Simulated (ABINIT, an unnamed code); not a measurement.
**InP (F-43m): a worked LO-TO splitting**

Aim: work out the LO frequency and the static dielectric constant of InP (F-43m) from one linear-response run, then check them.

Method: DFT LDA, scalar-relativistic, plane waves, HGH norm-conserving pseudopotentials, in ABINIT 10.8.3.

The database entry behind the starting cell differs from later determinations by our own check (0.1 to 0.3 % short, probably kX units), so it need not match the best structure at ambient conditions.

## Step 1: The relaxed structure

It takes space group F-43m (No. 216, cubic). The conventional cell has a = 5.727 Å, b = 5.727 Å, c = 5.727 Å, α = 90.00°, β = 90.00°, γ = 90.00°. Nearest to In lie 4 P at 2.48 Å. Nearest to P lie 4 In at 2.48 Å. Farther neighbours are not listed.

This is the cell after its relaxation at this level of theory, not the database cell from which that began.

## Step 2: What the response run gave

A linear-response run on the relaxed cell, with the response to an electric field; only its zone-centre results are used. Cutoff 24 Ha, k mesh 12×12×12.

Numbers of over 12 decimals in the logs are rounded to 6 here.

What it wrote:

```text
[banners, grids, parts of the stress and lines that vanish by symmetry left out]
- input  file    -> dfpt_gamma.abi
- output file    -> dfpt_gamma.abo
- root for input  files -> dfpt_gammai
[...]
DATASET    1 : space group F-4 3 m (#216); Bravais cF (face-center cubic)
[...]
nfft =       46656          nkpt =         868
[...]
DATASET    2 : space group F-4 3 m (#216); Bravais cF (face-center cubic)
[...]
nfft =       46656          nkpt =         868
[...]
== DATASET  1 ==================================================================
[...]
cutoff_energies: {ecut:  24.0, pawecutdg:  -1.0, }
[...]
Exchange-correlation functional for the present dataset will be:
  LDA: Perdew-Wang 92 LSD fit to Ceperley-Alder data - ixc=7
[...]
- 15.00000   5.00000     10605                znucl, zion, pspdat
[...]
Perturbation : derivative vs k along direction   1
[...]
-ETOT  1  -8.312232     -8.312E+00 9.584E-01 0.000E+00
 ETOT  2  -8.337183     -2.495E-02 4.269E-02 0.000E+00
 ETOT  3  -8.337476     -2.930E-04 4.476E-03 0.000E+00
 ETOT  4  -8.337488     -1.221E-05 2.191E-04 0.000E+00
 ETOT  5  -8.337489     -8.172E-07 2.603E-05 0.000E+00
[...]
At SCF step   21   max residual=  1.00E-20 < tolwfr=  1.00E-20 =>converged.
[...]
Perturbation : derivative vs k along direction   2
[...]
-ETOT  1  -8.312639     -8.313E+00 1.160E+00 0.000E+00
[...]
At SCF step   19   max residual=  1.00E-20 < tolwfr=  1.00E-20 =>converged.
[...]
Perturbation : derivative vs k along direction   3
[...]
-ETOT  1  -8.312232     -8.312E+00 9.584E-01 0.000E+00
[...]
At SCF step   21   max residual=  1.00E-20 < tolwfr=  1.00E-20 =>converged.
[...]
1        1       3.7213385487   -0.0000000000
     1        2      -1.8606692743    0.0000000000
     1        3      -1.8606692744    0.0000000000
     2        1      -1.8606692743    0.0000000000
     2        2       3.7213385487    0.0000000000
     2        3       1.8606692744    0.0000000000
     3        1      -1.8606692744    0.0000000000
     3        2       1.8606692744    0.0000000000
     3        3       3.7213385488    0.0000000000
[...]
== DATASET  2 ==================================================================
[...]
cutoff_energies: {ecut:  24.0, pawecutdg:  -1.0, }
[...]
Exchange-correlation functional for the present dataset will be:
  LDA: Perdew-Wang 92 LSD fit to Ceperley-Alder data - ixc=7
[...]
Perturbation : displacement of atom   1   along direction   1
[...]
Perturbation : displacement of atom   2   along direction   1
[...]
-ETOT  1   53.371192384179     -1.410E+02 3.987E+00 1.275E+05
[...]
At SCF step   10       vres2   =  4.69E-11 < tolvrs=  1.00E-10 =>converged.
[...]
Perturbation : homogeneous electric field along direction   1
[...]
-ETOT  1  -213.56594295488     -2.136E+02 5.346E+02 2.742E+04
[...]
ETOT 10  -224.82271078403     -2.923E-10 5.579E-09 2.205E-10
 ETOT 11  -224.82271078406     -3.044E-11 8.021E-10 2.483E-12
 At SCF step   11       vres2   =  2.48E-12 < tolvrs=  1.00E-10 =>converged.
[...]
Dielectric tensor, in cartesian coordinates,
[...]
1    4   1    4         9.8159130063        -0.0000000000
   1    4   2    4         0.0000000000        -0.0000000000
   1    4   3    4         0.0000000000        -0.0000000000
   2    4   1    4         0.0000000000        -0.0000000000
   2    4   2    4         9.8159130063        -0.0000000000
   2    4   3    4        -0.0000000000        -0.0000000000
   3    4   1    4         0.0000000000        -0.0000000000
   3    4   2    4        -0.0000000000        -0.0000000000
   3    4   3    4         9.8159130063        -0.0000000000
  Effective charges, in cartesian coordinates,
[...]
1    1   1    4         2.3537298577         0.0000000000
   2    1   1    4         0.0000000000         0.0000000000
   3    1   1    4        -0.0000000000         0.0000000000
   1    2   1    4        -2.3640276459         0.0000000000
   2    2   1    4         0.0000000000         0.0000000000
[...]
Effective charges, in cartesian coordinates,
[...]
2    4   1    2         0.0000000000         0.0000000000
   3    4   1    2         0.0000000000         0.0000000000
   1    4   2    2         0.0000000000         0.0000000000
   2    4   2    2        -2.3640278639         0.0000000000
   3    4   2    2         0.0000000000         0.0000000000
   1    4   3    2         0.0000000000         0.0000000000
   2    4   3    2         0.0000000000         0.0000000000
   3    4   3    2        -2.3640278639         0.0000000000
  Phonon wavevector (reduced coordinates) :  0.00000  0.00000  0.00000
 Phonon energies in Hartree :
[...]
Phonon frequencies in cm-1    :
-  7.489645E-01  7.489646E-01  7.489647E-01  3.115068E+02  3.115068E+02
-  3.115068E+02
  Phonon at Gamma, with non-analyticity in the
[...]
Phonon energies in Hartree :
[...]
Phonon frequencies in cm-1    :
-  7.489645E-01  7.489646E-01  7.888193E-01  3.115068E+02  3.115068E+02
-  3.484855E+02
  Phonon at Gamma, with non-analyticity in the
[...]
Phonon energies in Hartree :
[...]
Phonon frequencies in cm-1    :
-  7.489645E-01  7.489647E-01  7.888191E-01  3.115068E+02  3.115068E+02
-  3.484855E+02
  Phonon at Gamma, with non-analyticity in the
[...]
Phonon energies in Hartree :
[...]
Phonon frequencies in cm-1    :
-  7.489646E-01  7.489647E-01  7.888190E-01  3.115068E+02  3.115068E+02
-  3.484855E+02
[...]
fcart2     0.0000000000E+00  0.0000000000E+00  0.0000000000E+00
           strten2     0.0000000000E+00  0.0000000000E+00  0.0000000000E+00
================================================================================
```

| quantity | value |
| --- | --- |
| cell volume Ω (Å³) | 46.971 |
| mass of In (u) | 114.818 |
| mass of P (u) | 30.974 |
| Born charge of In, raw (e) | 2.354 |
| Born charge of P, raw (e) | -2.364 |
| ε∞ | 9.816 |
| ω(TO) after the sum rule (cm⁻¹) | 311.5 |

## Step 3: The calculation

The charges must sum to zero over the cell; taking off their mean, -0.005 e, leaves Z* = 2.359 e on In. In the polar mode In moves against P, so the reduced mass is μ = 114.82 × 30.97 / 145.79 = 24.393 u.

A longitudinal wave builds up a field that adds to the restoring force: ω(LO)² = ω(TO)² + 4π Z*² / (μ Ω ε∞), in Hartree atomic units. With μ = 44466 electron masses and Ω = 316.98 bohr³ the second term is 5.0539e-07 Ha², or 24344 cm⁻² (1 Ha = 219474.6 cm⁻¹).

So ω(LO) = √(97032 + 24344) = 348.4 cm⁻¹, and by the Lyddane-Sachs-Teller relation ε₀ = ε∞ (ω(LO)/ω(TO))² = 12.28.

## Step 4: Check against the program

The analysis program adds the same non-analytic term to the full matrix.

What it wrote:

```text
[banners, grids, parts of the stress and lines that vanish by symmetry left out]
-outvars_anaddb: echo values of input variables ----------------------

 Flags :
[...]
Dielectric Tensor and Effective Charges
[...]
Effective charge tensors after
[...]
Phonon wavevector (reduced coordinates) :  0.00000  0.00000  0.00000
 Phonon energies in Hartree :
[...]
Phonon energies in meV     :
-  0.000000E+00  0.000000E+00  0.000000E+00  3.862152E+01  3.862152E+01
-  3.862152E+01
 Phonon frequencies in cm-1    :
-  0.000000E+00  0.000000E+00  0.000000E+00  3.115035E+02  3.115035E+02
-  3.115035E+02
 Phonon frequencies in Thz     :
-  0.000000E+00  0.000000E+00  0.000000E+00  9.338641E+00  9.338641E+00
-  9.338641E+00
 Phonon energies in Kelvin  :
-  0.000000E+00  0.000000E+00  0.000000E+00  4.481841E+02  4.481841E+02
-  4.481841E+02
[...]
-  1  0.00000000E+00  0.00000000E+00 -1.93977108E-03
-     0.00000000E+00  0.00000000E+00  0.00000000E+00
-  2  0.00000000E+00  0.00000000E+00 -1.93977100E-03
-     0.00000000E+00  0.00000000E+00  0.00000000E+00
[...]
-  1  0.00000000E+00  1.93977108E-03  0.00000000E+00
-     0.00000000E+00  0.00000000E+00  0.00000000E+00
-  2  0.00000000E+00  1.93977100E-03  0.00000000E+00
-     0.00000000E+00  0.00000000E+00  0.00000000E+00
[...]
-  1  1.93977109E-03  0.00000000E+00  0.00000000E+00
-     0.00000000E+00  0.00000000E+00  0.00000000E+00
-  2  1.93977101E-03  0.00000000E+00  0.00000000E+00
-     0.00000000E+00  0.00000000E+00  0.00000000E+00
[...]
-  1  0.00000000E+00  0.00000000E+00 -1.00748519E-03
-     0.00000000E+00  0.00000000E+00  0.00000000E+00
-  2  0.00000000E+00  0.00000000E+00  3.73475635E-03
-     0.00000000E+00  0.00000000E+00  0.00000000E+00
[...]
-  1  0.00000000E+00 -1.00748519E-03  0.00000000E+00
-     0.00000000E+00  0.00000000E+00  0.00000000E+00
-  2  0.00000000E+00  3.73475635E-03  0.00000000E+00
-     0.00000000E+00  0.00000000E+00  0.00000000E+00
[...]
-  1  1.00748519E-03  0.00000000E+00  0.00000000E+00
-     0.00000000E+00  0.00000000E+00  0.00000000E+00
-  2 -3.73475635E-03  0.00000000E+00  0.00000000E+00
-     0.00000000E+00  0.00000000E+00  0.00000000E+00
[...]
-     1         -0.000000     0.000000    -0.000000     0.000000
-     2          0.000000     0.000000     0.000000     0.000000
-     3          0.000000    -0.000000     0.000000     0.000000
-     4          0.000013    -0.000071    -2.891836     2.891836
-     5          0.000055    -2.891836     0.000071     2.891836
-     6          2.891836     0.000055     0.000013     2.891836
[...]
-   1     Real    0.0000E+00  0.0000E+00  0.0000E+00  0.0000E+00  0.0000E+00  0.0000E+00  0.0000E+00
[...]
-  4.319546E+01
 Phonon frequencies in cm-1    :
-  0.000000E+00  0.000000E+00  0.000000E+00  3.115035E+02  3.115035E+02
-  3.483948E+02
 Phonon frequencies in Thz     :
-  0.000000E+00  0.000000E+00  0.000000E+00  9.338641E+00  9.338641E+00
-  1.044461E+01
 Phonon energies in Kelvin  :
-  0.000000E+00  0.000000E+00  0.000000E+00  4.481841E+02  4.481841E+02
-  5.012624E+02
[...]
-  1  0.00000000E+00  0.00000000E+00 -1.93977108E-03
-     0.00000000E+00  0.00000000E+00  0.00000000E+00
-  2  0.00000000E+00  0.00000000E+00 -1.93977100E-03
-     0.00000000E+00  0.00000000E+00  0.00000000E+00
[...]
Phonon at Gamma, with non-analyticity in the
[...]
Phonon energies in Hartree :
[...]
Phonon energies in meV     :
-  0.000000E+00  0.000000E+00  0.000000E+00  3.862152E+01  3.862152E+01
-  4.319546E+01
 Phonon frequencies in cm-1    :
-  0.000000E+00  0.000000E+00  0.000000E+00  3.115035E+02  3.115035E+02
-  3.483948E+02
 Phonon frequencies in Thz     :
-  0.000000E+00  0.000000E+00  0.000000E+00  9.338641E+00  9.338641E+00
-  1.044461E+01
 Phonon energies in Kelvin  :
-  0.000000E+00  0.000000E+00  0.000000E+00  4.481841E+02  4.481841E+02
-  5.012624E+02
[...]
Phonon at Gamma, with non-analyticity in the
[...]
Phonon energies in Hartree :
[...]
Phonon energies in meV     :
-  0.000000E+00  0.000000E+00  0.000000E+00  3.862152E+01  3.862152E+01
-  4.319546E+01
 Phonon frequencies in cm-1    :
-  0.000000E+00  0.000000E+00  0.000000E+00  3.115035E+02  3.115035E+02
-  3.483948E+02
 Phonon frequencies in Thz     :
-  0.000000E+00  0.000000E+00  0.000000E+00  9.338641E+00  9.338641E+00
-  1.044461E+01
 Phonon energies in Kelvin  :
-  0.000000E+00  0.000000E+00  0.000000E+00  4.481841E+02  4.481841E+02
-  5.012624E+02
[...]
-  1  0.00000000E+00 -1.93977108E-03  0.00000000E+00
-     0.00000000E+00  0.00000000E+00  0.00000000E+00
-  2  0.00000000E+00 -1.93977101E-03  0.00000000E+00
-     0.00000000E+00  0.00000000E+00  0.00000000E+00
[...]
-  1  1.93977108E-03  0.00000000E+00  0.00000000E+00
-     0.00000000E+00  0.00000000E+00  0.00000000E+00
-  2  1.93977101E-03  0.00000000E+00  0.00000000E+00
-     0.00000000E+00  0.00000000E+00  0.00000000E+00
[...]
-  1  1.41053875E-04  6.31321378E-04 -7.72375253E-04
-     0.00000000E+00  0.00000000E+00  0.00000000E+00
-  2 -5.22887940E-04 -2.34031383E-03  2.86320177E-03
-     0.00000000E+00  0.00000000E+00  0.00000000E+00
[...]
-  1  8.10424628E-04 -5.27368553E-04 -2.83056075E-04
-     0.00000000E+00  0.00000000E+00  0.00000000E+00
-  2 -3.00425113E-03  1.95495981E-03  1.04929133E-03
-     0.00000000E+00  0.00000000E+00  0.00000000E+00
[...]
Direction                     Dielectric constant
[...]
0.00000   0.00000   1.00000     12.27858125
   1.00000   1.00000   1.00000     12.27858125
-
```

| quantity | by hand | program |
| --- | --- | --- |
| ω(LO) (cm⁻¹) | 348.4 | 348.4 |
| ε₀ | 12.28 | 12.28 |

## Step 5: Summary of results

```
TO mode                    : 311.5 cm⁻¹
LO mode                    : 348.4 cm⁻¹
static dielectric constant : 12.28
```

What this shows: The LO mode of InP (F-43m) lies at 348 cm⁻¹, 37 cm⁻¹ above the TO mode; the formula meets the program within 0.1 cm⁻¹, as it must for a cubic crystal with one polar mode. ω(LO)² − ω(TO)² goes with Z*²/ε∞: an error of 5 % in ε∞ would move the LO mode by 1.7 cm⁻¹, and semilocal functionals tend to overestimate ε∞. These are harmonic values at zero temperature, at the volume of this functional, for the structure held cubic; stability elsewhere in the zone is no part of this calculation.

Measured cost of this study's runs, whether or not they are used above (ABINIT, LDA, InP, 2 atoms, k-mesh 12×12×12, cutoff 24 Ha), on shared hosts:

| run | hardware | wall time |
| --- | --- | --- |
| single point | 4 MPI ranks of Arm Neoverse V1 | 5.4 s |
| zone-centre linear response | 4 MPI ranks of Arm Neoverse V1 | 5.1 min |
| zone-centre analysis | 1 thread of Arm Neoverse V1 | 0.5 s |

Each time is that of one step. Some steps read the files of earlier runs, which need not all be listed here.

[Host names and launcher messages were left out of these logs when they were recorded.]

[Logs are printed without paths, hosts, clocks, repeated set-up lines and the standing remarks that a program may print on its own settings, such as how far it seeks lower states.]

[Hosts, paths, dates, database ids (printed as entryN), source tags and the programs' standing remarks are cut or masked in the printed files.]
